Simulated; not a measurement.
# P_B in BP (F-43m), charge −2

One charge state (−2) of a antisite in BP (F-43m), run in a cell of 54 host atoms with 1 B taken out and 1 P put in.

Main program and level: unnamed code; plane-wave PAW DFT, r2SCAN; relaxation and single points of a defect supercell at fixed charge in a uniform background.

### 1. Set-up

The cell holds 54 atoms: 26 B and 28 P. Its edges and angles: a = 9.623 Å, b = 9.623 Å, c = 9.623 Å, α = 60.0°, β = 60.0°, γ = 60.0°. It derives from BP (space group F-43m). Nearest the centre at fractional (0.667, 0.333, 0.667): P47 at 0.00 Å, P22 at 1.96 Å, P40 at 1.96 Å, P24 at 1.96 Å, P28 at 1.96 Å, B41 at 3.21 Å, B35 at 3.21 Å, B29 at 3.21 Å. The cell carries charge −2.

Structure file:

```xyz
54
Lattice="0.0000 6.8046 6.8046 6.8046 0.0000 6.8046 6.8046 6.8046 0.0000" Properties=species:S:1:pos:R:3 pbc="T T T"
B     0.0000    0.0000    0.0000
P     3.4023    3.4023    3.4023
B     2.2682    2.2682    0.0000
P     5.6705    5.6705    3.4023
B     4.5364    4.5364    0.0000
P     7.9386    7.9386    3.4023
B     2.2682    0.0000    2.2682
P     5.6705    3.4023    5.6705
B     4.5364    2.2682    2.2682
P     7.9386    5.6705    5.6705
B     6.8046    4.5364    2.2682
P    10.2068    7.9386    5.6705
B     4.5364    0.0000    4.5364
P     7.9386    3.4023    7.9386
B     6.8046    2.2682    4.5364
P    10.2068    5.6705    7.9386
B     9.0727    4.5364    4.5364
P    12.4750    7.9386    7.9386
B     0.0000    2.2682    2.2682
P     3.4023    5.6705    5.6705
B     2.2682    4.5364    2.2682
P     5.6705    7.9386    5.6705
B     4.5364    6.8046    2.2682
P     7.9386   10.2068    5.6705
B     2.2682    2.2682    4.5364
P     5.6705    5.6705    7.9386
B     4.5364    4.5364    4.5364
P     7.9386    7.9386    7.9386
B     6.8046    6.8046    4.5364
P    10.2068   10.2068    7.9386
B     4.5364    2.2682    6.8046
P     7.9386    5.6705   10.2068
B     6.8046    4.5364    6.8046
P    10.2068    7.9386   10.2068
B     9.0727    6.8046    6.8046
P    12.4750   10.2068   10.2068
B     0.0000    4.5364    4.5364
P     3.4023    7.9386    7.9386
B     2.2682    6.8046    4.5364
P     5.6705   10.2068    7.9386
B     4.5364    9.0727    4.5364
P     7.9386   12.4750    7.9386
B     2.2682    4.5364    6.8046
P     5.6705    7.9386   10.2068
B     4.5364    6.8046    6.8046
P     7.9386   10.2068   10.2068
P     6.8046    9.0727    6.8046
P    10.2068   12.4750   10.2068
B     4.5364    4.5364    9.0727
P     7.9386    7.9386   12.4750
B     6.8046    6.8046    9.0727
P    10.2068   10.2068   12.4750
B     9.0727    9.0727    9.0727
P    12.4750   12.4750   12.4750
```

Screening for the image-charge correction: ε∞ = 9.31, ε0 = 9.42, computed on the host (DFPT, PBEsol, on the r2SCAN cell), and a cell off the functional's own equilibrium shifts the ionic part.

The cell's shortest repeat is 9.6 Å.

### 2. Relaxing the atoms, r2SCAN

Random displacements of about 0.05 Å break the site symmetry at the start, so that the relaxation can reach a distorted minimum if there is one. Forces are taken on a 2×2×2 shifted mesh. The cell holds 2 electrons more than the neutral one, with a uniform background that keeps it neutral on the whole.

File qm2.relax/input.yaml:

```yaml
crystal:
  lattice:
    - [0.0, 2.26818541, 2.26818541]
    - [2.26818541, 0.0, 2.26818541]
    - [2.26818541, 2.26818541, 0.0]
  atoms:
    - { symbol: B, position: [0.0, 0.0, 0.0] }
    - { symbol: P, position: [0.75, 0.75, 0.75] }
  supercell: [3, 3, 3]
  defects: [{ substitution: { at: 46, symbol: P } }]
total_charge: -2
basis:
  ecutwfc: 500
  xc_grid: 2
hamiltonian:
  xc: r2scan
  pseudopotentials: { kind: paw, paw: { folder: soft_1 } }
kpoints:
  mp_grid: { grid: [2, 2, 2], shift: [0.5, 0.5, 0.5] }
scf:
  occupations: { method: fixed }
  max_iter: 100
output:
  forces: true
  charged_corrections: { epsilon: 9.31, static_epsilon: 9.42 }
relax:
  f_tol: 0.02
  max_steps: 80
  random_displacement: { amplitude: 0.05, seed: 5100 }
checkpoint:
  write: "../qm2.relax.run"
  compress: false
  write_wavefunctions: true
  write_every: 100000
```

Command:

```sh
$ dft run input.yaml --threads 4 --pin off --max-ram 7536MiB --backend cpu --events-out ev --progress --plain --runs-dir out
```

Numbers of over 12 decimals in the logs are rounded to 6 here.

Log:

```text
[... repeated set-up lines and file paths are left out, and long positions are rounded to six places ...]
Engine: dft, aarch64-unknown-linux-gnu
Pseudopotentials: kind: paw
Pseudopotential: B, paw, valence charge 3, recommended cutoff 500 eV (meta_gga), soft_1/B.paw
Pseudopotential: P, paw, valence charge 5, recommended cutoff 500 eV (meta_gga), soft_1/P.paw
Functional definition: r2SCAN
  parameter k0 = 0.174
  parameter k1 = 0.065
  parameter a1 = 4.9479
  exchange = r2scan_x(k0 = k0, k1 = k1, a1 = a1)
  correlation = r2scan_c
Crystal: 54 atoms, lattice volume = 630.129 Å³
Basis set: ecut = 500 eV, 16049 PW (Γ), exchange–correlation on 144×144×144 points (8 copies of the dense FFT grid, shifted against one another)
Bands: 164, of which v1, the nominal top of the filled ones, is band 110 counted from 1 (109 counted from 0)
Symmetry: 1 space group operations
k-points: 4 of 8 (time reversal used)
Non-local potential: B, projectors of the file, l = 0: 2, l = 1: 2, l = 2: 1
Non-local potential: P, projectors of the file, l = 0: 2, l = 1: 2, l = 2: 1
PAW form: soft (Blöchl's): semilocal exchange-correlation on the pseudo side does not see the compensation charge
PAW frozen core: B, regenerated for the run's functional (the file was generated under x = pbe(κ = 0.804, μ = 0.219515), c = pbe(β = 0.066725))
PAW frozen core: P, regenerated for the run's functional (the file was generated under x = pbe(κ = 0.804, μ = 0.219515), c = pbe(β = 0.066725))
PAW one-centre angular grid: B, 302 points (default); XC on 223 of its mesh's 2233 points in the sphere
PAW one-centre angular grid: P, 302 points (default); XC on 160 Gauss nodes
Initial density: superposition of atomic densities (chi_scale 0.1, normalization cell, long waves kept (reshape's long-wave potential 0.03 eV rms))
Initial wavefunctions: pseudopotential atomic-orbital guess
Functional: x = r2scan, c = r2scan; τ floored in thin density (d = 2e-4 eV/Å³)
SCF iter   1: F=—  HF=-25333.399761 eV  |F-HF|=—  |Δ(HF+E_count)|=         —  Δρ=8.49e-2  dr2=5.06e1  dr2_τ=5.78e0  ethr=3.10e-3  ⟨swp⟩=6.8  Hψ=2364  notcnv=0  defer=200
preconditioner: auto → Resta (q_TF=auto, 2.289 Å⁻¹)  ε∞=4.5  [insulator: Δε(μ)=0.002 eV  Ē_g=11.664 eV  n_scr=136 (ndim 8)  ℏωp=21.9 eV  f_vac=0.000  ε∞_Penn≈4.5]
SCF iter   2: F=—  HF=-25324.360605 eV  |F-HF|=—  |Δ(HF+E_count)|=    9.04e0  Δρ=4.20e-2  dr2=1.03e1  dr2_τ=2.62e-1  ethr=3.10e-3  ⟨swp⟩=4.0  Hψ=1172  notcnv=0  defer=206
SCF iter   3: F=—  HF=-25323.303696 eV  |F-HF|=—  |Δ(HF+E_count)|=    1.06e0  Δρ=9.49e-3  dr2=7.60e-1  dr2_τ=2.31e-2  ethr=3.10e-3  ⟨swp⟩=4.0  Hψ=985  notcnv=0  defer=199
SCF iter   4: F=—  HF=-25323.294334 eV  |F-HF|=—  |Δ(HF+E_count)|=   9.36e-3  Δρ=2.27e-3  dr2=1.11e-1  dr2_τ=3.61e-3  ethr=3.46e-4  ⟨swp⟩=4.5  Hψ=906  notcnv=0  defer=208
SCF iter   5: F=—  HF=-25323.289928 eV  |F-HF|=—  |Δ(HF+E_count)|=   4.41e-3  Δρ=8.88e-4  dr2=3.29e-3  dr2_τ=2.45e-4  ethr=5.06e-5  ⟨swp⟩=4.8  Hψ=1087  notcnv=0  defer=208
SCF iter   6: F=—  HF=-25323.291604 eV  |F-HF|=—  |Δ(HF+E_count)|=   1.68e-3  Δρ=1.68e-4  dr2=4.19e-4  dr2_τ=1.28e-5  ethr=1.50e-6  ⟨swp⟩=3.2  Hψ=891  notcnv=0  defer=208
SCF iter   7: F=—  HF=-25323.291585 eV  |F-HF|=—  |Δ(HF+E_count)|=   1.90e-5  Δρ=4.48e-5  dr2=2.16e-5  dr2_τ=7.02e-7  ethr=1.90e-7  ⟨swp⟩=3.2  Hψ=859  notcnv=0  defer=208
SCF iter   8: F=-25323.291584 eV  HF=-25323.291584 eV  |F-HF|=6.12e-7  |Δ(HF+E_count)|=   9.44e-7  Δρ=8.98e-6  dr2=9.53e-7  dr2_τ=6.43e-8  ethr=4.55e-9  ⟨swp⟩=6.0  Hψ=2212  notcnv=0
SCF 1 converged in 8 iterations: F = -25323.291584 eV  dr2 = 9.53e-7
  greatest PAW one-centre occupation: 0.778 electrons in one spin orbital (limit 2), on the P atom at site 46 (counted from 0), in its partial waves of l = 0
relax step   1: F+E_penalty+E_count = -25323.29158365 eV  Δ(F+E_penalty+E_count) = +0.000e0 eV  max|allowed force component| = 3.722e0 eV/Å  Δτ_max = 0.0000 Å  (8 SCF iters, dr2 threshold 1.00e-5 eV, accepted)
[... the SCF cycles and remarks between the steps are left out from here to the last step ...]
relax step   2: F+E_penalty+E_count = -25325.86268509 eV  Δ(F+E_penalty+E_count) = -2.571e0 eV  max|allowed force component| = 1.437e0 eV/Å  Δτ_max = 0.1806 Å  (6 SCF iters, dr2 threshold 1.00e-4 eV, accepted)
relax step   3: F+E_penalty+E_count = -25326.54691594 eV  Δ(F+E_penalty+E_count) = -6.842e-1 eV  max|allowed force component| = 4.638e-1 eV/Å  Δτ_max = 0.1428 Å  (6 SCF iters, dr2 threshold 1.00e-4 eV, accepted)
relax step   4: F+E_penalty+E_count = -25326.47427368 eV  Δ(F+E_penalty+E_count) = +7.264e-2 eV  max|allowed force component| = 6.667e-1 eV/Å  Δτ_max = 0.1415 Å  (7 SCF iters, dr2 threshold 2.24e-5 eV, rejected (line search))
relax step   5: F+E_penalty+E_count = -25326.59642578 eV  Δ(F+E_penalty+E_count) = -4.951e-2 eV  max|allowed force component| = 1.039e-1 eV/Å  Δτ_max = 0.0646 Å  (7 SCF iters, accepted)
relax step   6: F+E_penalty+E_count = -25326.60144046 eV  Δ(F+E_penalty+E_count) = -5.015e-3 eV  max|allowed force component| = 6.402e-2 eV/Å  Δτ_max = 0.0292 Å  (5 SCF iters, dr2 threshold 6.74e-7 eV, accepted)
relax step   7: F+E_penalty+E_count = -25326.60405514 eV  Δ(F+E_penalty+E_count) = -2.615e-3 eV  max|allowed force component| = 3.469e-2 eV/Å  Δτ_max = 0.0259 Å  (6 SCF iters, accepted)
SCF iter   1: F=—  HF=-25326.604713 eV  |F-HF|=—  |Δ(HF+E_count)|=         —  Δρ=4.99e-4  dr2=2.34e-3  dr2_τ=9.98e-4  ethr=9.22e-6  ⟨swp⟩=7.0  Hψ=1428  notcnv=0  defer=208
SCF iter   2: F=—  HF=-25326.605044 eV  |F-HF|=—  |Δ(HF+E_count)|=   3.31e-4  Δρ=2.69e-4  dr2=3.24e-4  dr2_τ=6.52e-6  ethr=1.06e-6  ⟨swp⟩=2.8  Hψ=890  notcnv=0  defer=208
SCF iter   3: F=—  HF=-25326.605061 eV  |F-HF|=—  |Δ(HF+E_count)|=   1.67e-5  Δρ=9.23e-5  dr2=4.75e-5  dr2_τ=9.53e-7  ethr=1.47e-7  ⟨swp⟩=2.0  Hψ=776  notcnv=0  defer=208
SCF iter   4: F=—  HF=-25326.604856 eV  |F-HF|=—  |Δ(HF+E_count)|=   2.04e-4  Δρ=1.60e-5  dr2=1.69e-6  dr2_τ=4.74e-8  ethr=2.16e-8  ⟨swp⟩=2.8  Hψ=882  notcnv=0  defer=208
SCF iter   5: F=—  HF=-25326.604857 eV  |F-HF|=—  |Δ(HF+E_count)|=   7.74e-7  Δρ=5.43e-6  dr2=3.28e-7  dr2_τ=6.98e-9  ethr=7.69e-10  ⟨swp⟩=3.0  Hψ=912  notcnv=0  defer=208
SCF iter   6: F=-25326.604857 eV  HF=-25326.604857 eV  |F-HF|=1.73e-8  |Δ(HF+E_count)|=   6.45e-8  Δρ=1.36e-6  dr2=3.07e-8  dr2_τ=8.82e-10  ethr=4.55e-11  ⟨swp⟩=6.0  Hψ=2088  notcnv=0
SCF 8 converged in 6 iterations: F = -25326.604857 eV  dr2 = 3.07e-8
relax step   8: F+E_penalty+E_count = -25326.60485716 eV  Δ(F+E_penalty+E_count) = -8.020e-4 eV  max|allowed force component| = 1.225e-2 eV/Å  Δτ_max = 0.0226 Å  (6 SCF iters, accepted)
NSCF: frozen V_eff on 4 k-points
the band table was solved once a step of the walk had ended and its energy, with any forces and stress, was formed, with the checks that follow a solve (3952 applications of the Hamiltonian). They found nothing against the state; [...]
iter 1 solved again at ethr=1.40e-11 eV; its pass at ethr=3.10e-3 eV (dr2=3.08e-8 eV) is discarded
SCF iter   1: F=—  HF=-25326.604857 eV  |F-HF|=—  |Δ(HF+E_count)|=         —  Δρ=1.36e-6  dr2=3.07e-8  dr2_τ=8.82e-10  ethr=1.40e-11  ⟨swp⟩=1.0  Hψ=1828  notcnv=0
SCF iter   2: F=-25326.604857 eV  HF=-25326.604857 eV  |F-HF|=1.83e-9  |Δ(HF+E_count)|=   1.38e-9  Δρ=7.29e-7  dr2=3.34e-9  dr2_τ=8.88e-11  ethr=1.40e-11  ⟨swp⟩=4.8  Hψ=1510  notcnv=0
SCF 9 converged in 2 iterations: F = -25326.604857 eV  dr2 = 3.34e-9
NSCF: frozen V_eff on 4 k-points
the band table was solved once a step of the walk had ended and its energy, with any forces and stress, was formed, with the checks that follow a solve (2509 applications of the Hamiltonian). They found nothing against the state; [...]
SCF converged after 2 iterations
Free energy (F): -25326.604857 eV
Harris-Foulkes:  -25326.604857 eV  (|F-HF|=1.83e-9)
Internal energy: -25326.604857 eV  (E = F + TS)
E sigma→0 (E₀):  -25326.604857 eV
Fermi energy:    11.371789 eV
--- Per-component energies (eV) ---
  E_band       = 560.539364
  E_kinetic    = 3334.145722
  E_local      = -1631.399006  (includes V_loc(G=0)·N_el)
  E_nonlocal   = 1080.020222
  E_hartree    = 465.951644
  E_xc         = -2805.359533
  E_vxc        = -3008.387222  (∫ρ·V_xc dr)
  E_paw        = -17920.170743  (= ΣΔE_a)
  E_vpaw       = -282.874810  (= ΣTr[D̂ρ^β])
  E_aug_tail   = 0.000007  (compensation charges beyond the density's cutoff)
  E_vtau       = 137.131223  (kinetic-family band-sum trace: ∫τ·v_τ [+ j·A + Jᵃ·Aᵃ] dr)
  E_ewald      = -7846.770090
  E_core_change = -3.023081  (= ΣΔE_core)
  E_smearing   = -0.000000  (= −TS)
  E_closure    = 0.000000  (closes the sum)
  E_deformation_potential = -32.834041  (in the stress; not in F)
  Σ components = -25326.604857   (vs F -25326.604857, Δ=0.00e0)
--- Forces (eV/Å), atoms counted from 1 ---
  atom   1  B      0.00303629     0.00337516    -0.00003571
  atom   2  P     -0.00169583     0.00096603    -0.00157139
  [... 19 atoms left out ...]
  atom  22  P     -0.00060568     0.00383010    -0.00267200
  [... 1 atom left out ...]
  atom  24  P     -0.00961802    -0.01217444     0.01119726
  atom  25  B      0.00012536     0.00374559     0.00351792
  [... 2 atoms left out ...]
  atom  28  P     -0.00477116     0.00677578    -0.00848251
  atom  29  B     -0.00157724     0.00073646     0.00058263
  [... 5 atoms left out ...]
  atom  35  B     -0.00506846     0.00088328     0.00880043
  [... 4 atoms left out ...]
  atom  40  P      0.00959893    -0.00975248    -0.01085184
  atom  41  B      0.00483292    -0.00244363     0.00170478
  [... 3 atoms left out ...]
  atom  45  B      0.00323964    -0.00043767     0.00108881
  [... 1 atom left out ...]
  atom  47  P      0.00257201     0.00847056     0.00293828
  [... 7 atoms left out ...]
  max |Σ_I F_I| component: 3.82e-3 eV/Å
--- Charged-cell corrections in eV (Makov–Payne, q = -2.000 e, ε = 9.420) ---
  F (periodic)     = -25326.604857  (uncorrected; the corrections below are reported, never added to it)
  E_corr1          = +1.029977  (monopole, q²α_M/2εL)
  F Makov-Payne    = -25325.574881  (F + E_corr1; no measured alignment; for a localised charge, not one spread in a band: unchecked)
  no potential alignment in this run, which stands beside a crystal: run the host's input off dft write-host-input, and read the two finished runs by dft place-levels (neither reads a slab, a wire or a sheet, whose cell leaves a vacuum)
--- Band table (eV) ---
  k-point 0: bands = ["-7.0103", "-5.9945", "-5.4268", "-5.2573", [... 156 left out ...] "15.7537", "15.7544", "16.7110", "16.8140"]
  k-point 1: bands = ["-6.6983", "-6.3030", "-5.9287", "-5.5985", [... 156 left out ...] "15.7326", "15.8511", "15.8778", "15.9050"]
  [... further k-points left out ...]
--- Relaxed structure (8 steps of the walk, 7 accepted, 0 SCFs on fresh bases) ---
  F+E_penalty+E_count = -25326.60485716 eV   max|allowed force component| = 1.225e-2 eV/Å
  atoms:
    - { symbol: B, position: [-5.034773070037516e-6, 0.000846, -0.000442] }
    - { symbol: P, position: [0.250038, 0.250542, 0.249641] }
    [... 19 atoms left out ...]
    - { symbol: P, position: [0.569679, 0.238373, 0.569251] }
    [... 1 atom left out ...]
    - { symbol: P, position: [0.574841, 0.243124, 0.940601] }
    - { symbol: B, position: [0.330516, 0.334172, 0.001911] }
    [... 2 atoms left out ...]
    - { symbol: P, position: [0.574689, 0.608571, 0.574278] }
    - { symbol: B, position: [0.329279, 0.334877, 0.666481] }
    [... 5 atoms left out ...]
    - { symbol: B, position: [0.330398, 0.669461, 0.666196] }
    [... 4 atoms left out ...]
    - { symbol: P, position: [0.940990, 0.243128, 0.574432] }
    - { symbol: B, position: [0.666950, -0.002815, 0.666534] }
    [... 3 atoms left out ...]
    - { symbol: B, position: [0.666884, 0.334848, 0.328865] }
    [... 1 atom left out ...]
    - { symbol: P, position: [0.671504, 0.333830, 0.671136] }
    [... 7 atoms left out ...]
```

The job ended after 5.7 min (4 threads of Arm Neoverse N1, shared host; peak memory 3 GiB).

Relaxation path:

```tsv
step	energy less that of the first step (eV)	largest force component (eV/Å)
1	0.0000	3.7222
2	-2.5711	1.4369
3	-3.2553	0.4638
4	-3.1827	0.6667
5	-3.3048	0.1039
6	-3.3099	0.0640
7	-3.3125	0.0347
8	-3.3133	0.0123
```

Relaxation step 4 was tried and not accepted.

The atoms that moved most (Å, from the sites as typed, ahead of the random displacement, the mean shift of all atoms taken out):

```tsv
atom	dx	dy	dz	length
P22	-0.175	-0.183	-0.175	0.308
P28	0.110	-0.115	0.110	0.193
P24	0.116	0.111	-0.108	0.193
P40	-0.108	0.111	0.116	0.193
P47	0.033	0.069	0.033	0.084
B45	-0.021	-0.023	0.009	0.032
B29	0.009	-0.023	-0.020	0.032
B41	-0.021	0.007	-0.020	0.030
```

The largest force component ends at 0.0123 eV/Å, within the tolerance of 0.02 eV/Å. The energy fell by 3.31 eV, counted from the randomly displaced start.

Neighbours of P47 at the end:

```tsv
atom	distance (Å)
P24	2.118
P40	2.119
P28	2.160
P22	2.351
B43	3.164
B11	3.164
B53	3.180
B37	3.204
B5	3.204
B25	3.233
B9	3.234
B35	3.257
B51	3.257
```

[end of part 1 of 2]

[Logs are printed without paths, hosts, clocks, repeated set-up lines and the standing remarks that a program may print on its own settings, such as how far it seeks lower states.]

[Hosts, paths, dates, database ids (printed as entryN), source tags and the programs' standing remarks are cut or masked in the printed files.]

[A defect's name tells the site on which it was built; relaxed atoms can leave that site.]

[For some hosts the program warned that the k-mesh of the response run may be too coarse for force constants and the static dielectric constant; such warnings are not shown here.]
